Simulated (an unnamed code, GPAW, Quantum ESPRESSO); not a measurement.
# The valence band of GaS as photoemission sees it, part 5 of 9

What would valence photoemission of GaS look like, and what sets its shape?

unnamed code, Quantum ESPRESSO 7.5 and GPAW 26.7.0; DFT, PBEsol, plane-wave PAW, default files, scalar-relativistic (the session's first sound run).

So far. Step 4 (With LDA): At this level the gap is 1.40 eV on the path. Step 5 (Quantum ESPRESSO: self-consistent run): At this level the gap is 1.47 eV on the k-mesh of the self-consistent run, which can miss the band edges.

### Step 6. Quantum ESPRESSO: denser mesh

Level of this step: DFT, PBEsol, plane waves, ultrasoft GBRV pseudopotentials, scalar-relativistic (Quantum ESPRESSO).

The levels for the density of states are solved on the fixed potential, without another SCF cycle.

File nscf.in:

```
&control
  calculation = 'nscf'
  prefix = 'pes'
  outdir = './tmp'
  pseudo_dir = './pp'
  verbosity = 'high'
/
&system
  ibrav = 0
  nat = 8
  ntyp = 2
  ecutwfc = 40.0
  ecutrho = 200.0
  occupations = 'smearing'
  nbnd = 70
  smearing = 'fd'
  degauss = 0.00147
/
&electrons
  conv_thr = 8e-09
  mixing_beta = 0.5
  electron_maxstep = 120
  diago_full_acc = .true.
/
ATOMIC_SPECIES
Ga 69.7230 ga_pbesol_v1.4.uspp.F.UPF
S 32.0600 s_pbesol_v1.4.uspp.F.UPF
CELL_PARAMETERS angstrom
 3.585000000 0.000000000 0.000000000
 -1.792500000 3.104701073 0.000000000
 0.000000000 0.000000000 15.500000000
ATOMIC_POSITIONS crystal
Ga 0.666666667 0.333333333 0.830000000
Ga 0.333333333 0.666666667 0.330000000
Ga 0.666666667 0.333333333 0.670000000
Ga 0.333333333 0.666666667 0.170000000
S 0.666666667 0.333333333 0.400000000
S 0.333333333 0.666666667 0.900000000
S 0.666666667 0.333333333 0.100000000
S 0.333333333 0.666666667 0.600000000
K_POINTS automatic
12 12 4 0 0 0
```

Launch:

```bash
$ OMP_NUM_THREADS=1 mpirun -n 4 pw.x -nk 4 -in nscf.in > nscf.out
```

Output:

```text
[banner, memory and clock lines left out]
Program PWSCF v.7.5 starts

          URL

     Atomic positions and unit cell read from directory:
     ./tmp/pes.save/

     Message from routine setup:
     using ibrav=0 with symmetry is DISCOURAGED, use correct ibrav instead

     G-vector sticks info

     bravais-lattice index     =            0
     lattice parameter (alat)  =       6.7747  a.u.
     unit-cell volume          =    1164.2259 (a.u.)^3
     number of atoms/cell      =            8
     number of atomic types    =            2
     number of electrons       =       100.00
     number of Kohn-Sham states=           70
     kinetic-energy cutoff     =      40.0000  Ry
     charge density cutoff     =     200.0000  Ry
     Exchange-correlation= SLA  PW   PSX  PSC
                           (   1   4  10   8   0   0   0)

     celldm(1)=   6.774668  celldm(2)=   0.000000  celldm(3)=   0.000000
     celldm(4)=   0.000000  celldm(5)=   0.000000  celldm(6)=   0.000000

     crystal axes: (cart. coord. in units of alat)
               a(1) = (   1.000000   0.000000   0.000000 )
               a(2) = (  -0.500000   0.866025   0.000000 )
               a(3) = (   0.000000   0.000000   4.323570 )

     reciprocal axes: (cart. coord. in units 2 pi/alat)
               b(1) = (  1.000000  0.577350 -0.000000 )
               b(2) = (  0.000000  1.154701  0.000000 )
               b(3) = (  0.000000 -0.000000  0.231290 )

     PseudoPot. # 1 for Ga read from file:
     ./pp/ga_pbesol_v1.4.uspp.F.UPF
     Pseudo is Ultrasoft + core correction, Zval = 19.0
     Generated by new atomic code, or converted to UPF format
     Using radial grid of  871 points,  6 beta functions with:
                l(1) =   0
                l(2) =   0
                l(3) =   1
                l(4) =   1
                l(5) =   2
                l(6) =   2
     Q(r) pseudized with  8 coefficients,  rinner =    1.250   1.250   1.250
                                                       1.250   1.250

     PseudoPot. # 2 for S  read from file:
     ./pp/s_pbesol_v1.4.uspp.F.UPF
     Pseudo is Ultrasoft + core correction, Zval =  6.0
     Generated by new atomic code, or converted to UPF format
     Using radial grid of  907 points,  6 beta functions with:
                l(1) =   0
                l(2) =   0
                l(3) =   1
                l(4) =   1
                l(5) =   2
                l(6) =   2
     Q(r) pseudized with  8 coefficients,  rinner =    1.300   1.300   1.300
                                                       1.300   1.300

     atomic species   valence    mass     pseudopotential
     Ga               19.00    69.72300     Ga( 1.00)
     S                 6.00    32.06000     S ( 1.00)

     24 Sym. Ops., with inversion, found (12 have fractional translation)

                                    s                        frac. trans.

      isym =  1     identity

 cryst.   s( 1) = (     1          0          0      )
                  (     0          1          0      )
                  (     0          0          1      )

 cart.    s( 1) = (  1.0000000  0.0000000  0.0000000 )
                  (  0.0000000  1.0000000  0.0000000 )
                  (  0.0000000  0.0000000  1.0000000 )

      isym =  2     180 deg rotation - cart. axis [0,0,1]

 cryst.   s( 2) = (    -1          0          0      )    f =(  0.0000000 )
                  (     0         -1          0      )       (  0.0000000 )
                  (     0          0          1      )       ( -0.5000000 )

 cart.    s( 2) = ( -1.0000000  0.0000000  0.0000000 )    f =(  0.0000000 )
                  (  0.0000000 -1.0000000  0.0000000 )       (  0.0000000 )
                  (  0.0000000  0.0000000  1.0000000 )       ( -2.1617852 )

      isym =  3     180 deg rotation - cart. axis [0,1,0]

 cryst.   s( 3) = (    -1          0          0      )    f =( -0.0000000 )
                  (     1          1          0      )       (  0.0000000 )
                  (     0          0         -1      )       (  0.5000000 )

 cart.    s( 3) = ( -1.0000000  0.0000000  0.0000000 )    f =( -0.0000000 )
                  (  0.0000000  1.0000000  0.0000000 )       (  0.0000000 )
                  (  0.0000000  0.0000000 -1.0000000 )       (  2.1617852 )

      isym =  4     180 deg rotation - cart. axis [1,0,0]

 cryst.   s( 4) = (     1          0          0      )
                  (    -1         -1          0      )
                  (     0          0         -1      )

 cart.    s( 4) = (  1.0000000  0.0000000  0.0000000 )
                  (  0.0000000 -1.0000000  0.0000000 )
                  (  0.0000000  0.0000000 -1.0000000 )

      isym =  5      60 deg rotation - cryst. axis [0,0,1]

 cryst.   s( 5) = (     1          1          0      )    f =( -0.0000000 )
                  (    -1          0          0      )       (  0.0000000 )
                  (     0          0          1      )       ( -0.5000000 )

 cart.    s( 5) = (  0.5000000 -0.8660254  0.0000000 )    f =( -0.0000000 )
                  (  0.8660254  0.5000000  0.0000000 )       (  0.0000000 )
                  (  0.0000000  0.0000000  1.0000000 )       ( -2.1617852 )

      isym =  6      60 deg rotation - cryst. axis [0,0,-1]

 cryst.   s( 6) = (     0         -1          0      )    f =( -0.0000000 )
                  (     1          1          0      )       (  0.0000000 )
                  (     0          0          1      )       ( -0.5000000 )

 cart.    s( 6) = (  0.5000000  0.8660254  0.0000000 )    f =( -0.0000000 )
                  ( -0.8660254  0.5000000  0.0000000 )       (  0.0000000 )
                  (  0.0000000  0.0000000  1.0000000 )       ( -2.1617852 )

      isym =  7     120 deg rotation - cryst. axis [0,0,1]

 cryst.   s( 7) = (     0          1          0      )
                  (    -1         -1          0      )
                  (     0          0          1      )

 cart.    s( 7) = ( -0.5000000 -0.8660254  0.0000000 )
                  (  0.8660254 -0.5000000  0.0000000 )
                  (  0.0000000  0.0000000  1.0000000 )

      isym =  8     120 deg rotation - cryst. axis [0,0,-1]

 cryst.   s( 8) = (    -1         -1          0      )
                  (     1          0          0      )
                  (     0          0          1      )

 cart.    s( 8) = ( -0.5000000  0.8660254  0.0000000 )
                  ( -0.8660254 -0.5000000  0.0000000 )
                  (  0.0000000  0.0000000  1.0000000 )

      isym =  9     180 deg rotation - cryst. axis [1,-1,0]

 cryst.   s( 9) = (     0         -1          0      )    f =(  0.0000000 )
[...]
5.2568   5.2568   5.3473   5.3473   5.3669   5.3669   5.3975   5.4609
     5.4609   6.8908   8.4255   9.1435   9.6017   9.8151  11.4644  11.4644
    11.5846  11.5846  12.5585  12.5585  12.7584  12.7584  13.1260  13.2608
    15.0673  16.1378  16.2427  16.2427  16.3311  16.7725

     occupation numbers
     1.0000   1.0000   1.0000   1.0000   1.0000   1.0000   1.0000   1.0000
     1.0000   1.0000   1.0000   1.0000   1.0000   1.0000   1.0000   1.0000
     1.0000   1.0000   1.0000   1.0000   1.0000   1.0000   1.0000   1.0000
     1.0000   1.0000   1.0000   1.0000   1.0000   1.0000   1.0000   1.0000
     1.0000   1.0000   1.0000   1.0000   1.0000   1.0000   1.0000   1.0000
     1.0000   1.0000   1.0000   1.0000   1.0000   1.0000   1.0000   1.0000
     1.0000   1.0000   0.0000   0.0000   0.0000   0.0000   0.0000   0.0000
     0.0000   0.0000   0.0000   0.0000   0.0000   0.0000   0.0000   0.0000
     0.0000   0.0000   0.0000   0.0000   0.0000   0.0000

          k = 0.0000 0.0000 0.0578 (  4955 PWs)   bands (ev):

[...]
15.1854  15.8553  16.3010  16.3010  16.5414  16.7377

     occupation numbers
[...]
0.0000   0.0000   0.0000   0.0000   0.0000   0.0000

          k = 0.0000 0.0000-0.1156 (  4954 PWs)   bands (ev):

[...]
15.4847  15.4847  16.4723  16.4723  16.4723  16.4723

     occupation numbers
[...]
0.0000   0.0000   0.0000   0.0000   0.0000   0.0000

          k = 0.0000 0.0962 0.0000 (  4969 PWs)   bands (ev):

[...]
14.9019  15.5877  15.8245  16.0883  16.4570  16.6774

     occupation numbers
[...]
0.0000   0.0000   0.0000   0.0000   0.0000   0.0000

          k = 0.0000 0.0962 0.0578 (  4955 PWs)   bands (ev):

[...]
15.0098  15.5536  15.8061  16.1458  16.3117  16.5838

     occupation numbers
[...]
0.0000   0.0000   0.0000   0.0000   0.0000   0.0000

          k = 0.0000 0.0962-0.1156 (  4944 PWs)   bands (ev):

[...]
15.2799  15.2799  16.0209  16.0209  16.3156  16.3156

     occupation numbers
[...]
0.0000   0.0000   0.0000   0.0000   0.0000   0.0000

          k = 0.0000 0.1925 0.0000 (  4942 PWs)   bands (ev):

[...]
14.1993  14.6408  15.1569  16.0149  16.0296  16.5806

     occupation numbers
[...]
0.0000   0.0000   0.0000   0.0000   0.0000   0.0000

          k = 0.0000 0.1925 0.0578 (  4951 PWs)   bands (ev):

[...]
14.3127  14.7009  15.1606  15.8210  16.0781  16.4636

     occupation numbers
[...]
0.0000   0.0000   0.0000   0.0000   0.0000   0.0000

          k = 0.0000 0.1925-0.1156 (  4956 PWs)   bands (ev):

[...]
occupation numbers
[...]
k = 0.0000 0.2887 0.0000 (  4966 PWs)   bands (ev):

[...]
occupation numbers
[...]
k = 0.0000 0.2887 0.0578 (  4977 PWs)   bands (ev):

[...]
occupation numbers
[...]
k = 0.0000 0.2887-0.1156 (  4994 PWs)   bands (ev):

[...]
occupation numbers
[...]
k = 0.0000 0.3849 0.0000 (  4980 PWs)   bands (ev):

[...]
occupation numbers
[...]
k = 0.0000 0.3849 0.0578 (  4984 PWs)   bands (ev):

[...]
occupation numbers
[...]
k = 0.0000 0.3849-0.1156 (  4972 PWs)   bands (ev):

[...]
occupation numbers
[...]
k = 0.0000 0.4811 0.0000 (  4988 PWs)   bands (ev):

[...]
occupation numbers
[...]
k = 0.0000 0.4811 0.0578 (  4992 PWs)   bands (ev):

[...]
k = 0.0000 0.4811-0.1156 (  5002 PWs)   bands (ev):

[...]
k = 0.0000-0.5774 0.0000 (  5018 PWs)   bands (ev):

[...]
k = 0.0000-0.5774 0.0578 (  5000 PWs)   bands (ev):

[...]
k = 0.0000-0.5774-0.1156 (  4976 PWs)   bands (ev):

[...]
k = 0.0833 0.1443 0.0000 (  4959 PWs)   bands (ev):

[...]
k = 0.0833 0.1443 0.0578 (  4950 PWs)   bands (ev):

[...]
k = 0.0833 0.1443-0.1156 (  4960 PWs)   bands (ev):

[...]
k = 0.0833 0.2406 0.0000 (  4963 PWs)   bands (ev):

[...]
k = 0.0833 0.2406 0.0578 (  4969 PWs)   bands (ev):

[...]
k = 0.0833 0.2406-0.1156 (  4972 PWs)   bands (ev):

[...]
k = 0.0833 0.3368-0.1156 (  4970 PWs)   bands (ev):

[...]
k = 0.0833 0.4330-0.1156 (  4970 PWs)   bands (ev):

[...]
k = 0.0833 0.5292-0.1156 (  4984 PWs)   bands (ev):

[...]
k = 0.1667 0.2887-0.1156 (  4970 PWs)   bands (ev):

[...]
k = 0.1667 0.3849-0.1156 (  4954 PWs)   bands (ev):

[...]
k = 0.1667 0.4811-0.1156 (  4974 PWs)   bands (ev):

[...]
k = 0.1667 0.5774 0.0000 (  4994 PWs)   bands (ev):

[...]
k = 0.1667 0.5774 0.0578 (  4987 PWs)   bands (ev):

[...]
k = 0.1667 0.5774-0.1156 (  4974 PWs)   bands (ev):

[...]
k = 0.2500 0.4330 0.0000 (  4953 PWs)   bands (ev):

[...]
k = 0.2500 0.4330 0.0578 (  4970 PWs)   bands (ev):

[...]
occupation numbers
[...]
k = 0.2500 0.4330-0.1156 (  4972 PWs)   bands (ev):

[...]
occupation numbers
[...]
k = 0.2500 0.5292 0.0000 (  4979 PWs)   bands (ev):

[...]
occupation numbers
[...]
k = 0.2500 0.5292 0.0578 (  4982 PWs)   bands (ev):

[...]
occupation numbers
[...]
k = 0.2500 0.5292-0.1156 (  4988 PWs)   bands (ev):

[...]
15.1554  15.1554  15.6949  15.6949  16.7576  16.7576

     occupation numbers
[...]
0.0000   0.0000   0.0000   0.0000   0.0000   0.0000

          k = 0.3333 0.5774 0.0000 (  4977 PWs)   bands (ev):

[...]
15.4193  15.4193  15.8241  15.9879  15.9879  16.0885

     occupation numbers
[...]
0.0000   0.0000   0.0000   0.0000   0.0000   0.0000

          k = 0.3333 0.5774 0.0578 (  4968 PWs)   bands (ev):

[...]
15.0415  15.0415  15.8539  16.0294  16.2908  16.2908

     occupation numbers
[...]
0.0000   0.0000   0.0000   0.0000   0.0000   0.0000

          k = 0.3333 0.5774-0.1156 (  5004 PWs)   bands (ev):

[...]
14.6631  14.6631  15.9310  15.9310  16.4881  16.4881

     occupation numbers
     1.0000   1.0000   1.0000   1.0000   1.0000   1.0000   1.0000   1.0000
     1.0000   1.0000   1.0000   1.0000   1.0000   1.0000   1.0000   1.0000
     1.0000   1.0000   1.0000   1.0000   1.0000   1.0000   1.0000   1.0000
     1.0000   1.0000   1.0000   1.0000   1.0000   1.0000   1.0000   1.0000
     1.0000   1.0000   1.0000   1.0000   1.0000   1.0000   1.0000   1.0000
     1.0000   1.0000   1.0000   1.0000   1.0000   1.0000   1.0000   1.0000
     1.0000   1.0000   0.0000   0.0000   0.0000   0.0000   0.0000   0.0000
     0.0000   0.0000   0.0000   0.0000   0.0000   0.0000   0.0000   0.0000
     0.0000   0.0000   0.0000   0.0000   0.0000   0.0000

     the Fermi energy is     7.9256 ev
     (compare with:     7.8810 eV, computed in scf)

     XML data file, pseudopotentials, collected wavefunctions

```

This step gave:

```
Fermi energy : 7.926 eV
```

(Part 5 of 9 ends here.)

[Logs are printed without paths, hosts, clocks, repeated set-up lines and the standing remarks that a program may print on its own settings, such as how far it seeks lower states.]

[Hosts, paths, dates, database ids (printed as entryN), source tags and the programs' standing remarks are cut or masked in the printed files.]

[Maps of the electrostatic potential energy from the unnamed code leave out the sawtooth potential of an applied field or a dipole correction, so their vacuum need not be flat; work functions include it.]

[Peak lists hold at most the 14 tallest peaks of each spectrum; further lines can be left out.]
